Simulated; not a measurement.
# AlN (F-43m): modes against uniaxial strain along [001]

Wanted: the shifts of the zone-centre modes of AlN (F-43m) with strain.

Calculated with an electronic-structure code; DFT PBE, scalar-relativistic, plane waves, PAW; PAW set soft_1.

### 1. The starting structure

The structure is cubic, space group F-43m (No. 216). Conventional cell: a = 4.368 Å, b = 4.368 Å, c = 4.368 Å, α = 90.00°, β = 90.00°, γ = 90.00°. N has 4 Al at 1.89 Å nearest. Nearest to Al lie 4 N at 1.89 Å. Farther neighbours and most contacts between anions are not listed.

As a file:

```cif
data_structure
_symmetry_space_group_name_H-M 'P 1'
_symmetry_Int_Tables_number 1
_cell_length_a 3.0886
_cell_length_b 3.0886
_cell_length_c 3.0886
_cell_angle_alpha 60.000
_cell_angle_beta 60.000
_cell_angle_gamma 60.000
_cell_volume 20.83
loop_
_atom_site_label
_atom_site_type_symbol
_atom_site_fract_x
_atom_site_fract_y
_atom_site_fract_z
_atom_site_occupancy
N1 N 0.25000 0.25000 0.25000 1
Al2 Al 0.00000 0.00000 0.00000 1
```

### 2. Relaxation

Harmonic phonons are second derivatives at a point where the forces vanish, and they are wanted at zero stress, so atoms and cell are relaxed first.

Input file input.yaml:

```yaml
crystal:
  lattice:
    - [0.0, 2.1839935596, 2.1839935596]
    - [2.1839935596, 0.0, 2.1839935596]
    - [2.1839935596, 2.1839935596, 0.0]
  atoms:
    - { symbol: "N", position: [0.25, 0.25, 0.25] }
    - { symbol: Al, position: [0.0, 0.0, 0.0] }
kpoints:
  mp_grid: { grid: [10, 10, 10] }
hamiltonian:
  xc: pbe
  pseudopotentials: { kind: paw, paw: { folder: soft_1 } }
scf:
  occupations: { method: gaussian, width: 0.02 }
output:
  forces: true
  stress: true
  eigenvalues: true
relax:
  adjacent_minimum: "off"
  f_tol: 0.005
  max_steps: 80
  cell: { stress_tol: 0.05 }
```

On the command line:

```console
$ dft run input.yaml --threads 4 --pin off --max-ram 10240MiB --backend cpu --events-out ev --progress --plain --runs-dir out
```

Numbers of over 12 decimals in the logs are rounded to 6 here.

The log of the run:

```text
Engine: dft, aarch64-unknown-linux-gnu
Pseudopotentials: kind: paw
Pseudopotential: N, paw, valence charge 5, recommended cutoff 420 eV (normal), soft_1/N.paw
Pseudopotential: Al, paw, valence charge 3, recommended cutoff 420 eV (normal), soft_1/Al.paw
Functional definition: PBE
  parameter kappa = 0.804
  parameter beta = 0.066725
  exchange = pbe_x(kappa = kappa, mu = beta*pi^2/3)
  correlation = pbe_c(beta = beta)
Crystal: 2 atoms, lattice volume = 20.835 Å³
Basis set: ecut = 420 eV, 411 PW (Γ), exchange–correlation on 48×48×48 points (8 copies of the dense FFT grid, shifted against one another)
Bands: 8, of which v1, the nominal top of the filled ones, is band 4 counted from 1 (3 counted from 0)
Symmetry: 24 space group operations
Space group: F-43m (ITA 216), of the structure as read, at distance tolerance 2.8e-5 Å
k-points: 47 of 1000 (time reversal used)
Non-local potential: N, projectors of the file, l = 0: 2, l = 1: 2, l = 2: 1
Non-local potential: Al, projectors of the file, l = 0: 2, l = 1: 2, l = 2: 1
PAW form: soft (Blöchl's): semilocal exchange-correlation on the pseudo side does not see the compensation charge
PAW one-centre angular grid: N, 110 points (default); XC on 64 Gauss nodes
PAW one-centre angular grid: Al, 110 points (default); XC on 64 Gauss nodes
Initial density: superposition of atomic densities (chi_scale 0.1, normalization cell, long waves kept (reshape's long-wave potential 0.00 eV rms))
Initial wavefunctions: pseudopotential atomic-orbital guess
Functional: x = pbe(κ = 0.804, μ = 0.219515), c = pbe(β = 0.066725)
SCF iter   1: F=—  HF=-925.659203 eV  |F-HF|=—  |Δ(HF+E_count)|=         —  Δρ=1.39e-1  dr2=4.93e0  ethr=3.10e-3  ⟨swp⟩=4.4  Hψ=2712  notcnv=0
preconditioner: auto → none  [insulator: Δε(μ)=5.460 eV  Ē_g=16.565 eV  σ=0.020 eV  W_gap=1.00  n_scr=0 (ndim 8)  ℏωp=23.0 eV  f_vac=0.000  D(μ)=0.00/eV (n_scr^D=0)  ε∞_Penn≈2.9]
SCF iter   2: F=—  HF=-924.427861 eV  |F-HF|=—  |Δ(HF+E_count)|=    1.23e0  Δρ=7.75e-2  dr2=7.48e-1  ethr=3.10e-3  ⟨swp⟩=3.1  Hψ=1262  notcnv=0
SCF iter   3: F=—  HF=-924.216496 eV  |F-HF|=—  |Δ(HF+E_count)|=   2.11e-1  Δρ=2.34e-2  dr2=5.67e-2  ethr=3.10e-3  ⟨swp⟩=2.4  Hψ=919  notcnv=0
SCF iter   4: F=—  HF=-924.209574 eV  |F-HF|=—  |Δ(HF+E_count)|=   6.92e-3  Δρ=1.50e-3  dr2=2.56e-4  ethr=7.09e-4  ⟨swp⟩=2.0  Hψ=604  notcnv=0
SCF iter   5: F=—  HF=-924.209493 eV  |F-HF|=—  |Δ(HF+E_count)|=   8.10e-5  Δρ=4.15e-4  dr2=9.63e-6  ethr=3.20e-6  ⟨swp⟩=2.8  Hψ=559  notcnv=0
SCF iter   6: F=—  HF=-924.209469 eV  |F-HF|=—  |Δ(HF+E_count)|=   2.43e-5  Δρ=3.36e-5  dr2=1.47e-7  ethr=1.20e-7  ⟨swp⟩=2.0  Hψ=564  notcnv=0
SCF iter   7: F=-924.209469 eV  HF=-924.209469 eV  |F-HF|=3.40e-9  |Δ(HF+E_count)|=   5.94e-8  Δρ=4.49e-6  dr2=2.59e-9  ethr=1.25e-9  ⟨swp⟩=4.9  Hψ=1788  notcnv=0
SCF 1 converged in 7 iterations: F = -924.209469 eV  dr2 = 2.59e-9
  greatest PAW one-centre occupation: 0.790 electrons in one spin orbital (limit 2), on the N atom at site 0 (counted from 0), in its partial waves of l = 0
relax step   1: F+E_penalty+E_count = -924.20946889 eV  Δ(F+E_penalty+E_count) = +0.000e0 eV  max|allowed force component| = 1.989e-16 eV/Å  Δτ_max = 0.0000 Å  P = +4.777 GPa  Ω = 20.835 Å³  (7 SCF iters, dr2 threshold 1.00e-7 eV, accepted)
Crystal: 2 atoms, lattice volume = 21.077 Å³
Initial density: handed on by an earlier stage of this run
Initial wavefunctions: those handed on with the density
iter 1 solved again at ethr=2.16e-5 eV; its pass at ethr=3.10e-3 eV (dr2=1.73e-3 eV) is discarded
SCF iter   1: F=—  HF=-924.214985 eV  |F-HF|=—  |Δ(HF+E_count)|=         —  Δρ=2.67e-3  dr2=1.73e-3  ethr=2.16e-5  ⟨swp⟩=1.0  Hψ=3130  notcnv=0
preconditioner: auto → none  [insulator: Δε(μ)=3.281 eV  Ē_g=15.273 eV  σ=0.020 eV  W_gap=1.00  n_scr=0 (ndim 8)  ℏωp=22.9 eV  f_vac=0.000  D(μ)=0.00/eV (n_scr^D=0)  ε∞_Penn≈3.2]
SCF iter   2: F=—  HF=-924.214545 eV  |F-HF|=—  |Δ(HF+E_count)|=   4.40e-4  Δρ=1.24e-3  dr2=2.26e-4  ethr=2.16e-5  ⟨swp⟩=2.2  Hψ=715  notcnv=0
SCF iter   3: F=—  HF=-924.214473 eV  |F-HF|=—  |Δ(HF+E_count)|=   7.13e-5  Δρ=2.55e-4  dr2=9.66e-6  ethr=2.83e-6  ⟨swp⟩=2.6  Hψ=541  notcnv=0
SCF iter   4: F=—  HF=-924.214445 eV  |F-HF|=—  |Δ(HF+E_count)|=   2.80e-5  Δρ=2.07e-5  dr2=4.48e-8  ethr=2.50e-9  ⟨swp⟩=3.1  Hψ=1587  notcnv=0
SCF iter   5: F=-924.214445 eV  HF=-924.214445 eV  |F-HF|=6.15e-10  |Δ(HF+E_count)|=   4.16e-8  Δρ=1.91e-6  dr2=4.43e-10  ethr=5.60e-10  ⟨swp⟩=1.4  Hψ=1183  notcnv=0
SCF 2 converged in 5 iterations: F = -924.214445 eV  dr2 = 4.43e-10
  greatest PAW one-centre occupation: 0.789 electrons in one spin orbital (limit 2), on the N atom at site 0 (counted from 0), in its partial waves of l = 0
relax step   2: F+E_penalty+E_count = -924.21444547 eV  Δ(F+E_penalty+E_count) = -4.977e-3 eV  max|allowed force component| = 6.014e-17 eV/Å  Δτ_max = 0.0000 Å  P = +2.337 GPa  Ω = 21.077 Å³  energy of the carried Pulay correction = -3.999e-4 eV  (5 SCF iters, dr2 threshold 2.00e-7 eV, accepted)
Crystal: 2 atoms, lattice volume = 21.315 Å³
iter 1 solved again at ethr=2.00e-5 eV; its pass at ethr=3.10e-3 eV (dr2=1.60e-3 eV) is discarded
SCF iter   1: F=—  HF=-924.216327 eV  |F-HF|=—  |Δ(HF+E_count)|=         —  Δρ=2.54e-3  dr2=1.61e-3  ethr=2.00e-5  ⟨swp⟩=1.0  Hψ=3099  notcnv=0
preconditioner: auto → none  [insulator: Δε(μ)=3.276 eV  Ē_g=15.165 eV  σ=0.020 eV  W_gap=1.00  n_scr=0 (ndim 8)  ℏωp=22.7 eV  f_vac=0.000  D(μ)=0.00/eV (n_scr^D=0)  ε∞_Penn≈3.3]
SCF iter   2: F=—  HF=-924.215925 eV  |F-HF|=—  |Δ(HF+E_count)|=   4.02e-4  Δρ=1.21e-3  dr2=2.18e-4  ethr=2.00e-5  ⟨swp⟩=2.2  Hψ=714  notcnv=0
SCF iter   3: F=—  HF=-924.215857 eV  |F-HF|=—  |Δ(HF+E_count)|=   6.85e-5  Δρ=2.46e-4  dr2=9.25e-6  ethr=2.72e-6  ⟨swp⟩=2.6  Hψ=541  notcnv=0
SCF iter   4: F=—  HF=-924.215831 eV  |F-HF|=—  |Δ(HF+E_count)|=   2.57e-5  Δρ=1.98e-5  dr2=4.19e-8  ethr=2.50e-9  ⟨swp⟩=3.0  Hψ=1563  notcnv=0
SCF iter   5: F=-924.215831 eV  HF=-924.215831 eV  |F-HF|=6.14e-10  |Δ(HF+E_count)|=   4.08e-8  Δρ=1.87e-6  dr2=4.37e-10  ethr=5.24e-10  ⟨swp⟩=1.4  Hψ=1182  notcnv=0
SCF 3 converged in 5 iterations: F = -924.215831 eV  dr2 = 4.37e-10
  greatest PAW one-centre occupation: 0.788 electrons in one spin orbital (limit 2), on the N atom at site 0 (counted from 0), in its partial waves of l = 0
relax step   3: F+E_penalty+E_count = -924.21583132 eV  Δ(F+E_penalty+E_count) = -1.386e-3 eV  max|allowed force component| = 1.226e-16 eV/Å  Δτ_max = 0.0000 Å  P = +0.071 GPa  Ω = 21.315 Å³  energy of the carried Pulay correction = -7.872e-4 eV  (5 SCF iters, dr2 threshold 2.00e-7 eV, accepted)
[...]
relax step   4: F+E_penalty+E_count = -924.21582084 eV  Δ(F+E_penalty+E_count) = +1.048e-5 eV  max|allowed force component| = 1.272e-16 eV/Å  Δτ_max = 0.0000 Å  P = +0.002 GPa  Ω = 21.323 Å³  energy of the carried Pulay correction = -7.994e-4 eV  (3 SCF iters, dr2 threshold 1.25e-8 eV, accepted)
[...]
relax step   5: F+E_penalty+E_count = -924.21673832 eV  Δ(F+E_penalty+E_count) = -9.175e-4 eV  max|allowed force component| = 1.411e-16 eV/Å  Δτ_max = 0.0000 Å  P = +0.089 GPa  Ω = 21.323 Å³  stress off target by 8.86e-2 GPa  SCF on the basis re-selected at this cell (its energy is not comparable with the rows above)  (6 SCF iters)
[...]
relax step   6: F+E_penalty+E_count = -924.21672523 eV  Δ(F+E_penalty+E_count) = +1.309e-5 eV  max|allowed force component| = 1.180e-16 eV/Å  Δτ_max = 0.0000 Å  P = +0.001 GPa  Ω = 21.333 Å³  energy of the carried Pulay correction = -1.576e-5 eV  (3 SCF iters, dr2 threshold 1.96e-8 eV, accepted)
iter 1 solved again at ethr=6.24e-8 eV; its pass at ethr=3.10e-3 eV (dr2=4.99e-6 eV) is discarded
SCF iter   1: F=—  HF=-924.216823 eV  |F-HF|=—  |Δ(HF+E_count)|=         —  Δρ=1.50e-5  dr2=1.93e-8  ethr=6.24e-8  ⟨swp⟩=2.9  Hψ=3855  notcnv=0
preconditioner: auto → none  [insulator: Δε(μ)=3.311 eV  Ē_g=15.174 eV  σ=0.020 eV  W_gap=1.00  n_scr=0 (ndim 8)  ℏωp=22.7 eV  f_vac=0.000  D(μ)=0.00/eV (n_scr^D=0)  ε∞_Penn≈3.2]
SCF iter   2: F=—  HF=-924.216798 eV  |F-HF|=—  |Δ(HF+E_count)|=   2.45e-5  Δρ=6.57e-6  dr2=5.29e-9  ethr=2.41e-10  ⟨swp⟩=2.0  Hψ=564  notcnv=0
SCF iter   3: F=—  HF=-924.216798 eV  |F-HF|=—  |Δ(HF+E_count)|=   2.27e-9  Δρ=4.80e-6  dr2=4.00e-9  ethr=6.61e-11  ⟨swp⟩=2.0  Hψ=546  notcnv=0
SCF iter   4: F=—  HF=-924.216798 eV  |F-HF|=—  |Δ(HF+E_count)|=   1.15e-9  Δρ=5.78e-7  dr2=4.06e-11  ethr=5.00e-11  ⟨swp⟩=2.4  Hψ=541  notcnv=0
SCF iter   5: F=-924.216798 eV  HF=-924.216798 eV  |F-HF|=2.61e-12  |Δ(HF+E_count)|=  2.00e-11  Δρ=1.27e-7  dr2=1.44e-12  ethr=1.00e-12  ⟨swp⟩=5.0  Hψ=1273  notcnv=0
SCF 7 converged in 5 iterations: F = -924.216798 eV  dr2 = 1.44e-12
relax step   7: F+E_penalty+E_count = -924.21679826 eV  Δ(F+E_penalty+E_count) = -7.303e-5 eV  max|allowed force component| = 1.041e-16 eV/Å  Δτ_max = 0.0000 Å  P = +0.002 GPa  Ω = 21.333 Å³  stress off target by 1.86e-3 GPa  SCF on the basis re-selected at this cell (its energy is not comparable with the rows above)  (5 SCF iters)
basis re-selected at this cell: Δ(F+E_penalty+E_count) = -7.303e-5 eV, ΔP = +0.001 GPa vs the last step (what re-selecting the basis moved, of the pressure what is left beyond the Pulay correction that the steps carried, after the strain that the cell walked since its last selection, with what the two solves' SCF thresholds leave and, on support functions, any second-order correction that the steps lacked; it is no m [...]
SCF converged after 5 iterations
Free energy (F): -924.216798 eV
Harris-Foulkes:  -924.216798 eV  (|F-HF|=2.61e-12)
Internal energy: -924.216798 eV  (E = F + TS)
E sigma→0 (E₀):  -924.216798 eV
Fermi energy:    8.374594 eV
--- Per-component energies (eV) ---
  E_band       = 13.722957
  E_kinetic    = 155.713856
  E_local      = -211.344865  (includes V_loc(G=0)·N_el)
  E_nonlocal   = 44.471343
  E_hartree    = 77.731775
  E_xc         = -98.764168
  E_vxc        = -106.612090  (∫ρ·V_xc dr)
  E_paw        = -597.748315  (= ΣΔE_a)
  E_vpaw       = -23.969673  (= ΣTr[D̂ρ^β])
  E_aug_tail   = 0.000843  (compensation charges beyond the density's cutoff)
  E_ewald      = -294.277267
  E_smearing   = -0.000000  (= −TS)
  E_closure    = 0.000000  (closes the sum)
  Σ components = -924.216798   (vs F -924.216798, Δ=0.00e0)
--- Forces (eV/Å), atoms counted from 1 ---
  atom   1  N      0.00000000     0.00000000     0.00000000
  atom   2  Al     0.00000000    -0.00000000    -0.00000000
  max |Σ_I F_I| component: 8.79e-17 eV/Å
--- Stress (GPa, compression-positive) ---
        0.001857       0.000000       0.000000
        0.000000       0.001857       0.000000
        0.000000       0.000000       0.001857
  P = ⅓ Tr σ = 0.0019 GPa (0.019 kbar)
--- Band table (eV; the first three rows and the last of 47) ---
  k-point 0: bands = ["-8.1097", "6.7189", "6.7189", "6.7189", "10.6994", "19.0659", "19.0659", "19.0659"]
  k-point 1: bands = ["-7.9678", "5.9082", "6.6679", "6.6679", "11.3684", "18.6778", "19.1953", "19.1953"]
  k-point 2: bands = ["-7.5644", "4.3264", "6.5409", "6.5409", "12.4970", "17.8824", "19.1352", "19.1352"]
  k-point 46: bands = ["-5.4784", "2.7029", "3.6875", "4.1568", "12.3864", "17.4063", "18.8659", "19.0645"]
--- Relaxed structure (5 steps of the walk, 5 accepted, 2 SCFs on fresh bases) ---
  F+E_penalty+E_count = -924.21679826 eV   max|allowed force component| = 1.041e-16 eV/Å   (the final SCF, on the basis selected at the relaxed cell)
  cell:  # Å, volume = 21.3326 Å³
    - [0, 2.201258, 2.201258]
    - [2.201258, 0, 2.201258]
    - [2.201258, 2.201258, 0]
  atoms:
    - { symbol: N, position: [0.25, 0.25, 0.25] }
    - { symbol: Al, position: [0, 0, 0] }
```

It took 2.1 s on 4 threads of Arm Neoverse V2, shared host; peak memory 0.28 GiB; 7.1 s of CPU time.

The steps of the relaxation:

```csv
step,energy less that of the first step (eV),largest force component (eV/Å),pressure (GPa),volume (Å³)
1,0.0000,0.0000,4.78,20.83
2,-0.0050,0.0000,2.34,21.08
3,-0.0064,0.0000,0.07,21.32
4,-0.0064,0.0000,0.00,21.32
5*,-0.0073,0.0000,0.09,21.32
6,-0.0073,0.0000,0.00,21.33
7*,-0.0073,0.0000,0.00,21.33
```

Relaxation steps marked * repeat the geometry before them on a plane-wave basis chosen anew for their cell, so energy and pressure can jump there.

Forces are held to the 24 operations that the run works with; a distortion that breaks them can't arise in this run.

| conventional cell, symmetrised | before | after | change |
| --- | --- | --- | --- |
| a (Å) | 4.368 | 4.403 | +0.8 % |
| b (Å) | 4.368 | 4.403 | +0.8 % |
| c (Å) | 4.368 | 4.403 | +0.8 % |
| volume (Å³/atom) | 10.42 | 10.67 | +2.4 % |

Final coordinates:

```cif
data_structure
_symmetry_space_group_name_H-M 'P 1'
_symmetry_Int_Tables_number 1
_cell_length_a 3.1130
_cell_length_b 3.1130
_cell_length_c 3.1130
_cell_angle_alpha 60.000
_cell_angle_beta 60.000
_cell_angle_gamma 60.000
_cell_volume 21.33
loop_
_atom_site_label
_atom_site_type_symbol
_atom_site_fract_x
_atom_site_fract_y
_atom_site_fract_z
_atom_site_occupancy
N1 N 0.25000 0.25000 0.25000 1
Al2 Al 0.00000 0.00000 0.00000 1
```

This step gave:

```yaml
pressure: 0.001857 GPa
gap_on_the_k_mesh: 3.311 eV
volume_per_atom: 10.67 Å³
```

In this step the volume went from 10.42 to 10.67 Å³/atom.

### 3. Tight relaxation

Phonons need small forces and stress, so the relaxation is finished with tight tolerances on 12×12×12 k points.

input.yaml, the sections that differ from step 2:

```yaml
crystal:
  lattice:
    - [0.0, 2.2012582252, 2.2012582252]
    - [2.2012582252, 0.0, 2.2012582252]
    - [2.2012582252, 2.2012582252, 0.0]
  atoms:
    - { symbol: "N", position: [0.25, 0.25, 0.25] }
    - { symbol: Al, position: [0.0, 0.0, 0.0] }
kpoints:
  mp_grid: { grid: [12, 12, 12] }
scf:
  occupations: { method: fixed }
relax:
  adjacent_minimum: "off"
  f_tol: 0.001
  max_steps: 60
  cell: { stress_tol: 0.01 }
# hamiltonian, output: as in step 2
```

The log of the run:

```text
[...]
Crystal: 2 atoms, lattice volume = 21.333 Å³
Basis set: ecut = 420 eV, 411 PW (Γ), exchange–correlation on 48×48×48 points (8 copies of the dense FFT grid, shifted against one another)
Bands: 8, of which v1, the nominal top of the filled ones, is band 4 counted from 1 (3 counted from 0)
Symmetry: 24 space group operations
[...]
k-points: 72 of 1728 (time reversal used)
[...]
P = ⅓ Tr σ = -0.0006 GPa (-0.006 kbar)
--- Band table (eV; the first three rows and the last of 72) ---
[...]
--- Relaxed structure (1 steps of the walk, 1 accepted, 1 SCFs on fresh bases) ---
[...]
cell:  # Å, volume = 21.3326 Å³
    - [0.0, 2.2012582252, 2.2012582252]
    - [2.2012582252, 0.0, 2.2012582252]
    - [2.2012582252, 2.2012582252, 0.0]
  atoms:
    - { symbol: N, position: [0.25, 0.25, 0.25] }
    - { symbol: Al, position: [0.0, 0.0, 0.0] }
[key lines of the parts left out:]
SCF converged after 6 iterations
Free energy (F): -924.216748 eV
Fermi energy:    6.718832 eV
```

Wall time 0.98 s (4 threads); peak memory 0.28 GiB.

Little changed from the start: no atom moved by 0.005 Å and no cell edge by 0.1 %.

This step gave:

```yaml
pressure: -6.41e-4 GPa
```

The forces vanish by symmetry and the pressure is -0.001 GPa, within the tolerances set. The cell now holds 10.67 Å³/atom.

(Continued in part 2 of 3.)

[Logs are printed without paths, hosts, clocks, repeated set-up lines and the standing remarks that a program may print on its own settings, such as how far it seeks lower states.]

[Hosts, paths, dates, database ids (printed as entryN), source tags and the programs' standing remarks are cut or masked in the printed files.]
